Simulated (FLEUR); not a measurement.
# How the functional moves the magnetism of MnPt3, part 2 of 2

One start of MnPt3 is run at each set of the functional.

FLEUR MaX-R8.1; several functionals; all-electron FLAPW, Dirac cores, scalar-relativistic bands.

So far, largest spin moment in the muffin-tin sphere (μB): step 2 (rung 1 (LDA (VWN)), start ferro +, LDA LAPW, FLEUR) 3.74; step 3 (PBE LAPW) 3.82; step 4 (PBEsol LAPW) 3.80; step 5 (revPBE LAPW) 3.85; step 6 (Wu-Cohen LAPW) 3.81.

### 7. Set 6 (PW91), start ferro +

Level of this step: PW91; all-electron FLAPW, Dirac cores, scalar-relativistic bands (FLEUR).

File inp.xml:

```
<?xml version="1.0" encoding="UTF-8" standalone="no"?>
<fleurInput fleurInputVersion="0.39">
   <comment>
      MnPt3
   </comment>
   <calculationSetup>
      <cutoffs Kmax="3.6" Gmax="10.8" GmaxXC="10.8" numbands="0"/>
      <scfLoop itmax="90" minDistance="0.00002" maxIterBroyd="40" imix="Anderson" alpha="0.05" precondParam="0.0" spinf="2.0" sdNocoIR="T"/>
      <coreElectrons ctail="T" frcor="F" kcrel="0" coretail_lmax="0"/>
      <xcFunctional name="pw91" relativisticCorrections="F"/>
      <magnetism jspins="2"/>
      <soc l_soc="F" theta="0.0" phi="0.0" spav="F"/>
      <expertModes spex="0" secvar="F"/>
      <geometryOptimization l_f="F" forcealpha="1.0" forcemix="BFGS" epsdisp="0.00001" epsforce="0.00001"/>
      <ldaU l_linMix="F" mixParam="0.05" spinf="1.0"/>
   </calculationSetup>
   <cell>
      <bzIntegration valenceElectrons="63.0" mode="hist" fermiSmearingEnergy="0.00110248">
         <kPointListSelection listName="default-1"/>
         <xi:include xmlns:xi="http://www.w3.org/2001/XInclude" href="kpts.xml"> </xi:include>
      </bzIntegration>
      <xi:include xmlns:xi="http://www.w3.org/2001/XInclude" href="sym.xml"> </xi:include>
      <bulkLattice scale="1.0">
         <bravaisMatrix>
            <row-1>    7.3699318859399998     0.0000000000000000     0.0000000000000000</row-1>
            <row-2>    0.0000000000000000     7.3699318859399998     0.0000000000000000</row-2>
            <row-3>    0.0000000000000000     0.0000000000000000     7.3699318859399998</row-3>
         </bravaisMatrix>
      </bulkLattice>
   </cell>
   <atomSpecies>
      <species name="Manganese 3.500" element="Mn" atomicNumber="25">
         <mtSphere radius="2.54" gridPoints="839" logIncrement="0.015"/>
         <atomicCutoffs lmax="10" lnonsphr="8"/>
         <electronConfig flipSpins="F">
            <coreConfig>(1s1/2) (2s1/2) (2p1/2) (2p3/2)</coreConfig>
            <valenceConfig>(3s1/2) (3p1/2) (3p3/2) (4s1/2) (3d3/2) (3d5/2)</valenceConfig>
            <stateOccupation state="(3d3/2)" spinUp="1.25" spinDown="0.75"/>
            <stateOccupation state="(3d5/2)" spinUp="3.0" spinDown="0.0"/>
         </electronConfig>
         <energyParameters s="4" p="4" d="3" f="4"/>
         <lo type="SCLO" l="0" n="3" eDeriv="0"/>
         <lo type="SCLO" l="1" n="3" eDeriv="0"/>
      </species>
      <species name="Platinum (Pt)" element="Pt" atomicNumber="78">
         <mtSphere radius="2.54" gridPoints="839" logIncrement="0.016"/>
         <atomicCutoffs lmax="10" lnonsphr="8"/>
         <electronConfig flipSpins="F">
            <coreConfig>(1s1/2) (2s1/2) (2p1/2) (2p3/2) (3s1/2) (3p1/2) (3p3/2) (4s1/2) (3d3/2) (3d5/2) (4p1/2) (4p3/2) (5s1/2) (4d3/2) (4d5/2) (4f5/2) (4f7/2)</coreConfig>
            <valenceConfig>(5p1/2) (5p3/2) (6s1/2) (5d3/2) (5d5/2)</valenceConfig>
            <stateOccupation state="(6s1/2)" spinUp="0.500000" spinDown="0.500000"/>
            <stateOccupation state="(5d3/2)" spinUp="1.800000" spinDown="1.800000"/>
            <stateOccupation state="(5d5/2)" spinUp="2.700000" spinDown="2.700000"/>
         </electronConfig>
         <energyParameters s="6" p="6" d="5" f="5"/>
         <lo type="SCLO" l="1" n="5" eDeriv="0"/>
      </species>
   </atomSpecies>
   <atomGroups>
      <atomGroup species="Manganese 3.500">
         <relPos label="                   1">.0000000000 .0000000000 .0000000000</relPos>
         <force calculate="T" relaxXYZ="TTT"/>
      </atomGroup>
      <atomGroup species="Platinum (Pt)">
         <relPos label="                   2">.0000000000 1.000/2.000 1.000/2.000</relPos>
         <relPos label="                   3">1.000/2.000 .0000000000 1.000/2.000</relPos>
         <relPos label="                   4">1.000/2.000 1.000/2.000 .0000000000</relPos>
         <force calculate="T" relaxXYZ="TTT"/>
      </atomGroup>
   </atomGroups>
   <output dos="F" band="F" slice="F">
      <bandDOS minEnergy="-.5*Htr" maxEnergy="0.5*Htr" sigma="0.015" storeEVData="T"/>
      <plotting iplot="0" polar="F">
         <plot TwoD="T" vec1="  1.0  0.0  0.0" vec2="  0.0  1.0  0.0" vec3="  0.0  0.0  1.0" zero="  0.0  0.0  0.0" file="plot"/>
      </plotting>
      <moessbauerParams electricFieldGradient="F" isomerShift="F" coreHyperfine="F" valenceHyperfine="F"/>
   </output>
</fleurInput>
```

File crystal.txt:

```
MnPt3
&input film=F cartesian=F /
3.90000000000  0.00000000000  0.00000000000
0.00000000000  3.90000000000  0.00000000000
0.00000000000  0.00000000000  3.90000000000
1.8897261246
1.0 1.0 1.0

4
25 0.00000000000  0.00000000000  0.00000000000 : 3.500
78 0.00000000000  0.50000000000  0.50000000000
78 0.50000000000  0.00000000000  0.50000000000
78 0.50000000000  0.50000000000  0.00000000000

&kpt div1=8 div2=8 div3=8 gamma=T /
```

Command:

```console
> OMP_NUM_THREADS=1 inpgen -f crystal.txt > inpgen.log  # inp.xml is then edited as shown
> OMP_NUM_THREADS=1 mpirun -n 4 fleur_MPI > fleur.log
```

What it wrote:

```text
[banner, memory and clock lines left out]
Welcome to FLEUR        (www.flapw.de)
      MaX-Release 8.1          (www.max-centre.eu)

 ========== k-point set info ==========
 Selected k-point list: default-1
 k-point list type: mesh
 0 x 0 x 0
 Number of k points: 36

 [... set-up left out ...]
 Iteration:     1   Distance:      32.09978731 me/bohr^3
 Iteration:     2   Distance:      15.41934252 me/bohr^3
 Iteration:     3   Distance:      13.11105877 me/bohr^3
 Iteration:     4   Distance:       9.32442612 me/bohr^3
 Iteration:     5   Distance:       5.57769654 me/bohr^3
[...]
<sumOfEigenvalues value="   -34651.0323679811">
               <coreElectrons value="-34623.2176915220"/>
               <valenceElectrons value="-27.8146764591"/>
            </sumOfEigenvalues>
         [... left out ...]
            <freeEnergy value="-56504.5402204886"/>
            <extrapolationTo0K value="-56504.5401109317"/>
         </totalEnergy>
         <densityConvergence units="me/bohr^3">
            <chargeDensity spin="1" distance="0.0000044693"/>
            <chargeDensity spin="2" distance="0.0000024336"/>
            <overallChargeDensity distance="0.0000065754"/>
            <spinDensity distance="0.0000029254"/>
         </densityConvergence>
      </iteration>
```

The job ended after 51 s (4 MPI ranks of Arm Neoverse V1, shared host; peak memory 0.25 GiB).

Read from the output:

```yaml
free_energy: -1537566.8686 eV
program_s_band_gap_on_this_mesh_in_a_metal_only_a_level_spacing: 0 eV
magnetization: 4.190 μB
final_state: ferromagnetic
largest_moment: 3.826 μB
```

The largest moment moves by +0.02 μB from set 5, at 1.0 times its CPU time.

### 8. Side by side

List, by row:

```tsv
set	functional	state from the first start	moment, first (μB)	CPU time (s), all starts
1	LDA (VWN)	ferromagnetic	3.735	187.9
2	PBE	ferromagnetic	3.824	193.9
3	PBEsol	ferromagnetic	3.804	201.9
4	revPBE	ferromagnetic	3.85	202.5
5	Wu-Cohen GGA	ferromagnetic	3.806	203.9
6	PW91	ferromagnetic	3.826	205.3
```

### 9. What came out

```
range of the moment in the table, first start : 3.74 to 3.85 μB
range of CPU time                             : 3.1 min to 3.4 min
```

**Reading.** For the first start the functionals give moments from 3.74 to 3.85 μB, so the choice is one of physics, not of convergence; all use the same cell, so differences in their own lattice constants don't enter. Only the parallel order fits this cell, so the list says nothing of other orders.

[Logs and program files are shortened in this print: banners, set-up blocks, solver, clock and traceback lines can be left out without a mark of their own.]

[Logs are printed without paths, hosts, clocks, repeated set-up lines and the standing remarks that a program may print on its own settings, such as how far it seeks lower states.]

[Hosts, paths, dates, database ids (printed as entryN), source tags and the programs' standing remarks are cut or masked in the printed files.]

[Where a cell is said to come from a database of computed structures, the database is the Materials Project.]
